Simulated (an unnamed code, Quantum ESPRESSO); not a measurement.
# Bilayer H-MoS2: surface electronic structure, part 5 of 6

How far below the vacuum do the levels of bilayer H-MoS2 lie, and where along the normal do they sit?

From the literature, measured:
- Band energy, upper valence subband at Gamma (VB maximum), binding energy against Fermi level (approximate): 1.3 eV (ARPES; MBE-grown, nominal 1.4 ML, bilayer growth on graphene/Ir(111); 20 K; Mixed-thickness sample (1.4 ML total coverage); relative to the substrate-dependent Fermi level). “Narrow photoluminescence peak of epitaxial MoS2 on graphene/Ir(111)”, 2018, arxiv:1809.01886.
- Band energy, valence band maximum at Gamma relative to Fermi level, bilayer: -1.25 eV (ARPES; CVD bilayer flake transferred onto epitaxial graphene on SiC; 300 K; Referenced to the Fermi level, so depends on doping and band alignment with the graphene/SiC substrate). “Large area molybdenum disulphide- epitaxial graphene vertical Van der Waals heterostructures”, 2016, pmc:4894673.
- Band energy, shift of valence band maximum towards Fermi level from monolayer to bilayer: 0.15 eV (spatially resolved valence-band photoemission (XPEEM); APCVD-grown islands on graphite; 20 K; Difference between two island locations on HOPG, from angle-integrated spectra relative to Fermi level; measurement temperature not shown in the passage). “Inter-Layer Coupling Induced Valence Band Edge Shift in Mono- to Few-Layer MoS2”, 2017, pmc:5233980.

The unnamed code and Quantum ESPRESSO 7.5; DFT, PBEsol, plane-wave PAW, default files, scalar-relativistic (the session's first sound run).

So far. Step 4 (Bands by layer): The largest force component on a free atom is 0.097 eV/Å. The relaxation held a dispersion term that this run leaves out, so the two needn't agree; the term doesn't enter the levels.

**7. Projected DOS and spectra**

Level of this step: DFT, PBEsol, plane waves, ultrasoft GBRV pseudopotentials, scalar-relativistic (Quantum ESPRESSO).

projwfc.x splits the states by atom and shell, which the spectra need, since each shell has its own cross section.

File projwfc.in:

```
&projwfc
  prefix = 'pes'
  outdir = './tmp'
  filpdos = 'pes'
  ngauss = 0
  degauss = 0.00882
  DeltaE = 0.05
  Emin = -26.32
  Emax = 15.68
/
```

Run with:

```
> OMP_NUM_THREADS=1 mpirun -n 4 projwfc.x -in projwfc.in > projwfc.out
```

The program printed:

```text
[banner, memory and clock lines left out]
Program PROJWFC v.7.5 starts

          URL

     ./tmp/pes.save/

     IMPORTANT: XC functional enforced from input :
     Exchange-correlation= PBESOL
                           (   1   4  10   8   0   0   0)
     Any further DFT definition will be discarded
     Please, verify this is what you really want

     negative rho (up, down):  3.100E-03 0.000E+00

     Gaussian broadening (read from input): ngauss,degauss=   0    0.008820

     Calling projwave ....
     one sub-group per band group will be used

     linear algebra parallelized on   4 procs

  Problem Sizes
  natomwfc =           42
  nx       =           21
  nbnd     =           34
  nkstot   =           19
  npwx     =         1526
  nkb      =          108

     Atomic states used for projection
     (read from pseudopotential files):

     state #   1: atom   1 (S  ), wfc  1 (l=0 m= 1)
     state #   2: atom   1 (S  ), wfc  2 (l=1 m= 1)
     state #   3: atom   1 (S  ), wfc  2 (l=1 m= 2)
     state #   4: atom   1 (S  ), wfc  2 (l=1 m= 3)
     state #   5: atom   2 (Mo ), wfc  1 (l=0 m= 1)
     state #   6: atom   2 (Mo ), wfc  2 (l=1 m= 1)
     state #   7: atom   2 (Mo ), wfc  2 (l=1 m= 2)
     state #   8: atom   2 (Mo ), wfc  2 (l=1 m= 3)
     state #   9: atom   2 (Mo ), wfc  3 (l=2 m= 1)
     state #  10: atom   2 (Mo ), wfc  3 (l=2 m= 2)
     state #  11: atom   2 (Mo ), wfc  3 (l=2 m= 3)
     state #  12: atom   2 (Mo ), wfc  3 (l=2 m= 4)
     state #  13: atom   2 (Mo ), wfc  3 (l=2 m= 5)
     state #  14: atom   2 (Mo ), wfc  4 (l=0 m= 1)
     state #  15: atom   2 (Mo ), wfc  5 (l=1 m= 1)
     state #  16: atom   2 (Mo ), wfc  5 (l=1 m= 2)
     state #  17: atom   2 (Mo ), wfc  5 (l=1 m= 3)
     state #  18: atom   3 (S  ), wfc  1 (l=0 m= 1)
     state #  19: atom   3 (S  ), wfc  2 (l=1 m= 1)
     state #  20: atom   3 (S  ), wfc  2 (l=1 m= 2)
     state #  21: atom   3 (S  ), wfc  2 (l=1 m= 3)
     state #  22: atom   4 (S  ), wfc  1 (l=0 m= 1)
     state #  23: atom   4 (S  ), wfc  2 (l=1 m= 1)
     state #  24: atom   4 (S  ), wfc  2 (l=1 m= 2)
     state #  25: atom   4 (S  ), wfc  2 (l=1 m= 3)
     state #  26: atom   5 (Mo ), wfc  1 (l=0 m= 1)
     state #  27: atom   5 (Mo ), wfc  2 (l=1 m= 1)
     state #  28: atom   5 (Mo ), wfc  2 (l=1 m= 2)
     state #  29: atom   5 (Mo ), wfc  2 (l=1 m= 3)
     state #  30: atom   5 (Mo ), wfc  3 (l=2 m= 1)
     state #  31: atom   5 (Mo ), wfc  3 (l=2 m= 2)
     state #  32: atom   5 (Mo ), wfc  3 (l=2 m= 3)
     state #  33: atom   5 (Mo ), wfc  3 (l=2 m= 4)
     state #  34: atom   5 (Mo ), wfc  3 (l=2 m= 5)
     state #  35: atom   5 (Mo ), wfc  4 (l=0 m= 1)
     state #  36: atom   5 (Mo ), wfc  5 (l=1 m= 1)
     state #  37: atom   5 (Mo ), wfc  5 (l=1 m= 2)
     state #  38: atom   5 (Mo ), wfc  5 (l=1 m= 3)
     state #  39: atom   6 (S  ), wfc  1 (l=0 m= 1)
     state #  40: atom   6 (S  ), wfc  2 (l=1 m= 1)
     state #  41: atom   6 (S  ), wfc  2 (l=1 m= 2)
     state #  42: atom   6 (S  ), wfc  2 (l=1 m= 3)

 k =   0.0000000000  0.0000000000  0.0000000000
==== e(   1) =   -58.15226 eV ====
     psi = 0.479*[#   5]+0.479*[#  26]+0.008*[#  14]+0.008*[#  35]+0.005*[#   2]
          +0.005*[#  40]+0.005*[#  19]+0.005*[#  23]
    |psi|^2 = 1.000
==== e(   2) =   -58.15225 eV ====
     psi = 0.479*[#   5]+0.479*[#  26]+0.008*[#  14]+0.008*[#  35]+0.006*[#  19]
          +0.006*[#  23]+0.005*[#   2]+0.005*[#  40]
    |psi|^2 = 1.000
==== e(   3) =   -32.37367 eV ====
     psi = 0.485*[#   6]+0.485*[#  27]+0.005*[#  15]+0.005*[#  36]+0.002*[#   1]
          +0.002*[#   2]+0.002*[#  39]+0.002*[#  18]+0.002*[#  40]+0.002*[#  19]
          +0.002*[#  22]+0.002*[#  23]
    |psi|^2 = 1.000
==== e(   4) =   -32.37356 eV ====
     psi = 0.485*[#   6]+0.485*[#  27]+0.005*[#  15]+0.005*[#  36]+0.003*[#  18]
          +0.003*[#  22]+0.002*[#   1]+0.002*[#   2]+0.002*[#  19]+0.002*[#  23]
          +0.002*[#  39]+0.002*[#  40]
    |psi|^2 = 1.000
==== e(   5) =   -32.07480 eV ====
     psi = 0.242*[#   7]+0.242*[#   8]+0.242*[#  28]+0.242*[#  29]+0.008*[#  16]
          +0.008*[#  17]+0.008*[#  37]+0.008*[#  38]
    |psi|^2 = 1.000
==== e(   6) =   -32.07480 eV ====
     psi = 0.242*[#   7]+0.242*[#   8]+0.242*[#  28]+0.242*[#  29]+0.008*[#  16]
          +0.008*[#  17]+0.008*[#  37]+0.008*[#  38]
    |psi|^2 = 1.000
==== e(   7) =   -32.07479 eV ====
     psi = 0.242*[#   7]+0.242*[#   8]+0.242*[#  28]+0.242*[#  29]+0.008*[#  16]
          +0.008*[#  17]+0.008*[#  37]+0.008*[#  38]
    |psi|^2 = 1.000
==== e(   8) =   -32.07479 eV ====
     psi = 0.242*[#   7]+0.242*[#   8]+0.242*[#  28]+0.242*[#  29]+0.008*[#  16]
          +0.008*[#  17]+0.008*[#  37]+0.008*[#  38]
    |psi|^2 = 1.000
==== e(   9) =   -11.96094 eV ====
     psi = 0.202*[#  14]+0.202*[#  35]+0.170*[#  18]+0.170*[#  22]+0.104*[#   1]
          +0.104*[#  39]+0.011*[#  15]+0.011*[#  36]+0.009*[#   5]+0.009*[#  26]
          +0.002*[#   2]+0.002*[#  40]+0.001*[#   9]+0.001*[#  30]
    |psi|^2 = 0.999
==== e(  10) =   -11.69275 eV ====
     psi = 0.196*[#  14]+0.196*[#  35]+0.156*[#   1]+0.156*[#  39]+0.119*[#  18]
          +0.119*[#  22]+0.010*[#   5]+0.010*[#  26]+0.008*[#  19]+0.008*[#  23]
          +0.006*[#  15]+0.006*[#  36]+0.003*[#   2]+0.003*[#  40]
    |psi|^2 = 0.999
==== e(  11) =   -10.62997 eV ====
     psi = 0.221*[#  15]+0.221*[#  36]+0.175*[#   1]+0.175*[#  39]+0.086*[#  18]
          +0.086*[#  22]+0.010*[#   6]+0.010*[#  27]+0.005*[#  14]+0.005*[#  35]

    |psi|^2 = 0.999
==== e(  12) =   -10.24386 eV ====
     psi = 0.193*[#  15]+0.193*[#  36]+0.174*[#  18]+0.174*[#  22]+0.117*[#   1]
          +0.117*[#  39]+0.011*[#   6]+0.011*[#  27]+0.002*[#  14]+0.002*[#  35]
          +0.001*[#  19]+0.001*[#  23]
    |psi|^2 = 0.999
==== e(  13) =    -3.77948 eV ====
     psi = 0.209*[#  19]+0.209*[#  23]+0.126*[#   9]+0.126*[#  30]+0.100*[#   2]
          +0.100*[#  40]+0.022*[#   1]+0.022*[#  39]+0.020*[#  14]+0.020*[#  35]
          +0.011*[#   5]+0.011*[#  26]+0.006*[#  18]+0.006*[#  22]
    |psi|^2 = 0.989
==== e(  14) =    -2.99877 eV ====
     psi = 0.178*[#   9]+0.178*[#  30]+0.163*[#   2]+0.163*[#  40]+0.076*[#  19]
          +0.076*[#  23]+0.029*[#  18]+0.029*[#  22]+0.020*[#  14]+0.020*[#  35]
          +0.015*[#   1]+0.015*[#  39]+0.010*[#   5]+0.010*[#  26]+0.001*[#  15]
          +0.001*[#  36]
    |psi|^2 = 0.984
==== e(  15) =    -0.08523 eV ====
     psi = 0.228*[#   2]+0.228*[#  40]+0.225*[#  19]+0.225*[#  23]+0.025*[#   9]
          +0.025*[#  30]+0.006*[#  18]+0.006*[#  22]+0.006*[#  15]+0.006*[#  36]
          +0.004*[#   6]+0.004*[#  27]
    |psi|^2 = 0.992
==== e(  16) =    -0.05582 eV ====
[...]
+0.052*[#  41]+0.052*[#  42]
[...]
+0.050*[#  24]+0.050*[#  25]
[...]
+0.050*[#  24]+0.050*[#  25]
[...]
+0.001*[#  22]+0.001*[#  35]
[...]
+0.001*[#  35]
[...]
+0.007*[#  34]
[...]
+0.007*[#  34]
[...]
+0.062*[#  24]+0.062*[#  25]
[...]
+0.062*[#  24]+0.062*[#  25]
[...]
+0.004*[#  38]
[...]
+0.004*[#  38]
[...]
k =   0.0000000000  0.0962250449  0.0000000000
[...]
+0.003*[#  14]+0.003*[#  35]
[...]
+0.007*[#  17]+0.007*[#  37]+0.007*[#  38]
[...]
+0.007*[#  17]+0.007*[#  37]+0.007*[#  38]
[...]
+0.002*[#  40]+0.002*[#   9]+0.002*[#  30]
[...]
+0.005*[#  36]+0.003*[#   2]+0.003*[#  40]
[...]
+0.002*[#  10]+0.002*[#  11]+0.002*[#  31]+0.002*[#  32]
[...]
+0.001*[#  23]
[...]
+0.001*[#  13]+0.001*[#  33]+0.001*[#  34]
[...]
+0.003*[#  22]+0.002*[#   6]+0.002*[#  27]
[...]
+0.002*[#  38]
[...]
+0.002*[#  38]
[...]
+0.001*[#  38]
[...]
+0.002*[#  34]
[...]
+0.001*[#  17]+0.001*[#  37]+0.001*[#  38]
[...]
+0.002*[#  38]
[...]
+0.016*[#  34]
[...]
k =   0.0000000000  0.1924500897  0.0000000000
[...]
+0.005*[#  35]+0.001*[#  19]+0.001*[#  23]
[...]
+0.005*[#  35]
[...]
+0.006*[#  17]+0.006*[#  37]+0.006*[#  38]
[...]
+0.006*[#  17]+0.006*[#  37]+0.006*[#  38]
[...]
+0.001*[#  29]
[...]
+0.001*[#  35]
[...]
+0.002*[#  37]+0.002*[#  38]+0.001*[#   5]+0.001*[#  26]
[...]
+0.002*[#  37]+0.002*[#  38]+0.002*[#  15]+0.002*[#  36]
[...]
+0.007*[#   1]+0.007*[#  39]+0.003*[#  14]+0.003*[#  35]
[...]
k =   0.0000000000  0.2886751346  0.0000000000
[...]
+0.002*[#  41]+0.002*[#  42]+0.001*[#   2]+0.001*[#  40]
[...]
+0.004*[#  37]+0.004*[#  38]+0.002*[#   5]+0.002*[#  26]
[...]
+0.012*[#  15]+0.012*[#  36]+0.002*[#   9]+0.002*[#  30]
[...]
k =   0.0000000000  0.3849001794  0.0000000000
[...]
+0.002*[#  16]+0.002*[#  17]+0.002*[#  37]+0.002*[#  38]
[...]
+0.002*[#  16]+0.002*[#  17]+0.002*[#  37]+0.002*[#  38]
[...]
+0.001*[#   1]+0.001*[#  18]+0.001*[#  22]+0.001*[#  39]
[...]
+0.001*[#   1]+0.001*[#  18]+0.001*[#  22]+0.001*[#  39]
[...]
+0.002*[#  31]+0.002*[#  32]+0.002*[#  15]+0.002*[#  36]
[...]
+0.003*[#  37]+0.003*[#  38]+0.001*[#   5]+0.001*[#  26]
[...]
k =   0.0000000000  0.4811252243  0.0000000000
[...]
k =   0.0000000000 -0.5773502691  0.0000000000
[...]
+0.003*[#   2]+0.003*[#  40]+0.002*[#  14]+0.002*[#  35]
[...]
+0.063*[#  41]+0.063*[#  42]
[...]
k =   0.0833333333  0.1443375673  0.0000000000
[...]
+0.002*[#  19]+0.002*[#  23]
[...]
+0.002*[#   2]+0.002*[#  40]
[...]
+0.007*[#  31]+0.007*[#  32
[... cut ...]
*[#  21]+0.046*[#  24]+0.046*[#  25]+0.046*[#   9]+0.046*[#  30]
[...]
+0.002*[#  40]
[...]
+0.003*[#  18]+0.003*[#  22]
[...]
k =   0.1666666667  0.3849001794  0.0000000000
[...]
+0.001*[#  42]+0.001*[#   2]+0.001*[#  40]
[...]
+0.002*[#  16]+0.002*[#  17]+0.002*[#  37]+0.002*[#  38]
[...]
+0.001*[#  18]+0.001*[#  22]+0.001*[#  39]
[...]
+0.001*[#   1]+0.001*[#  18]+0.001*[#  22]+0.001*[#  39]
[...]
+0.001*[#   1]
[...]
+0.003*[#  17]+0.003*[#  37]+0.003*[#  38]
[...]
+0.003*[#  17]+0.003*[#  37]+0.003*[#  38]
[...]
+0.002*[#   9]+0.002*[#  30]+0.001*[#   2]+0.001*[#  40]
[...]
+0.001*[#   9]+0.001*[#  30]
[...]
+0.001*[#  33]+0.001*[#  34]
[...]
+0.001*[#  38]
[...]
+0.001*[#  29]
[...]
+0.001*[#   7]+0.001*[#   8]+0.001*[#  28]+0.001*[#  29]
[...]
+0.001*[#  35]
[...]
+0.003*[#  37]+0.003*[#  38]+0.001*[#   5]+0.001*[#  26]
[...]
+0.001*[#  17]+0.001*[#  37]+0.001*[#  38]+0.001*[#  39]
[...]
+0.002*[#  28]+0.002*[#  29]+0.001*[#   2]+0.001*[#  40]
[...]
+0.001*[#  32]
[...]
+0.003*[#  27]+0.001*[#  14]+0.001*[#  35]
[...]
+0.003*[#  13]+0.003*[#  33]+0.003*[#  34]
[...]
+0.002*[#  14]+0.002*[#  35]+0.002*[#  39]
    |psi|^2 = 0.989
==== e(  26) =     1.82083 eV ====
     psi = 0.116*[#  12]+0.116*[#  13]+0.116*[#  33]+0.116*[#  34]+0.086*[#   9]
[...]
+0.001*[#  17]+0.001*[#  37]+0.001*[#  38]
    |psi|^2 = 0.987
==== e(  27) =     4.34229 eV ====
     psi = 0.100*[#  12]+0.100*[#  13]+0.100*[#  33]+0.100*[#  34]+0.081*[#   9]
[...]
|psi|^2 = 0.952
==== e(  28) =     4.91975 eV ====
     psi = 0.110*[#  12]+0.110*[#  13]+0.110*[#  33]+0.110*[#  34]+0.054*[#   2]
[...]
+0.002*[#  37]+0.002*[#  38]
    |psi|^2 = 0.960
==== e(  29) =     5.32037 eV ====
     psi = 0.135*[#   9]+0.135*[#  30]+0.116*[#  12]+0.116*[#  13]+0.116*[#  33]
[...]
+0.002*[#  38]
    |psi|^2 = 0.971
==== e(  30) =     5.41184 eV ====
     psi = 0.160*[#   9]+0.160*[#  30]+0.108*[#  12]+0.108*[#  13]+0.108*[#  33]
[...]
+0.002*[#  23]
    |psi|^2 = 0.984
==== e(  31) =     5.47921 eV ====
     psi = 0.124*[#  10]+0.124*[#  11]+0.124*[#  31]+0.124*[#  32]+0.042*[#   3]
[...]
+0.013*[#  18]+0.013*[#  22]+0.006*[#  15]+0.006*[#  36]+0.005*[#  19]
          +0.005*[#  23]+0.004*[#   9]+0.004*[#  30]+0.002*[#  14]+0.002*[#  35]

    |psi|^2 = 0.933
==== e(  32) =     6.01781 eV ====
     psi = 0.119*[#  10]+0.119*[#  11]+0.119*[#  31]+0.119*[#  32]+0.048*[#  20]
          +0.048*[#  21]+0.048*[#  24]+0.048*[#  25]+0.044*[#  19]+0.044*[#  23]
          +0.022*[#   3]+0.022*[#   4]+0.022*[#  41]+0.022*[#  42]+0.011*[#   9]
          +0.011*[#  30]+0.009*[#   1]+0.009*[#  39]+0.007*[#  12]+0.007*[#  13]
          +0.007*[#  33]+0.007*[#  34]+0.006*[#   2]+0.006*[#  40]+0.005*[#  18]
          +0.005*[#  22]+0.002*[#  15]+0.002*[#  36]+0.001*[#  16]+0.001*[#  17]
          +0.001*[#  37]+0.001*[#  38]
    |psi|^2 = 0.943
==== e(  33) =     6.96787 eV ====
     psi = 0.121*[#  10]+0.121*[#  11]+0.121*[#  31]+0.121*[#  32]+0.042*[#   2]
          +0.042*[#  40]+0.035*[#   3]+0.035*[#   4]+0.035*[#  41]+0.035*[#  42]
          +0.034*[#  19]+0.034*[#  23]+0.027*[#  20]+0.027*[#  21]+0.02
```

This step gave:

```
gap from the DOS mesh                          : 1.022 eV
share of occupied states in no projected shell : 0.0078 of the occupied states in the window
```

The DOS has structure finer than the step of the table below, so its rows give means over 0.5 eV, whole bins alone (the curve runs from -16.9 to 2.22 eV). Peaks (eV: height): total -12.78: 9.59, -3.78: 8.32, -1.48: 7.24, 1.82: 9.35; S 3p -5.88: 3.82, -4.48: 3.94, -3.78: 4.76, -2.48: 4.37; Mo 4d -3.78: 2.91, -2.58: 2.22, -1.38: 3.66, 1.82: 6.14; S 3s -12.78: 7.13; Mo 5p -13.18: 1.13, -5.88: 0.265, -3.78: 0.349, -2.28: 0.294.

Table of DOS by E, zero at the valence-band maximum; means over each step; values in states/eV/cell:

```csv
E (eV),total,S 3p,Mo 4d,S 3s,Mo 5p,Mo 5s
-16.0,0,0,0,0,0,0
-15.5,0.00820,5.6e-5,3.1e-5,0.00443,4.5e-4,0.00323
-15.0,0.481,0.00747,0.00300,0.254,0.0581,0.158
-14.5,0.990,0.0234,0.0131,0.519,0.203,0.232
-14.0,1.33,0.0318,0.0335,0.723,0.364,0.174
-13.5,3.07,0.0554,0.145,1.85,0.869,0.147
-13.0,6.85,0.111,0.744,4.83,1.04,0.124
-12.5,3.27,0.0406,0.470,2.48,0.256,0.0200
-12.0,4.4e-4,4.9e-6,5.6e-5,3.4e-4,4.2e-5,5.7e-7
-11.5,0,0,0,0,0,0
-11.0,0,0,0,0,0,0
-10.5,0,0,0,0,0,0
-10.0,0,0,0,0,0,0
-9.5,0,0,0,0,0,0
-9.0,0,0,0,0,0,0
-8.5,0,0,0,0,0,0
-8.0,0,0,0,0,0,0
-7.5,1.3e-4,7.9e-5,3.0e-5,0,1.4e-6,8.3e-6
-7.0,0.453,0.288,0.0937,0.0136,0.0204,0.0339
-6.5,3.22,2.00,0.830,0.0546,0.144,0.171
-6.0,5.70,3.46,1.69,0.0997,0.225,0.181
-5.5,3.00,1.86,0.868,0.0793,0.124,0.0467
-5.0,3.14,1.87,0.877,0.169,0.141,0.0600
-4.5,5.84,3.28,1.59,0.429,0.260,0.210
-4.0,5.71,3.23,1.94,0.183,0.232,0.0800
-3.5,4.13,2.28,1.55,0.0860,0.156,0.0189
-3.0,4.21,2.34,1.51,0.112,0.178,0.0292
-2.5,6.21,3.95,1.78,0.187,0.204,0.0250
-2.0,4.66,3.37,0.915,0.115,0.184,0.0165
-1.5,5.61,2.71,2.52,0.0906,0.193,0.0208
-1.0,3.42,1.13,2.08,0.0352,0.110,0.0242
-0.5,0.547,0.183,0.328,0.0163,0.0102,0.00379
0.0,0.147,0.0665,0.0684,0.00828,0.00160,0.00102
0.5,0.00119,4.7e-4,6.2e-4,3.9e-5,4.0e-6,7.4e-6
1.0,0.834,0.292,0.476,0.0199,0.00413,0.00666
1.5,4.26,1.26,2.72,0.0600,0.0327,0.0428
```

(Continued in part 6 of 6.)

[Logs are printed without paths, hosts, clocks, repeated set-up lines and the standing remarks that a program may print on its own settings, such as how far it seeks lower states.]

[Hosts, paths, dates, database ids (printed as entryN), source tags and the programs' standing remarks are cut or masked in the printed files.]

[Maps of the electrostatic potential energy from the unnamed code leave out the sawtooth potential of an applied field or a dipole correction, so their vacuum need not be flat; work functions include it.]
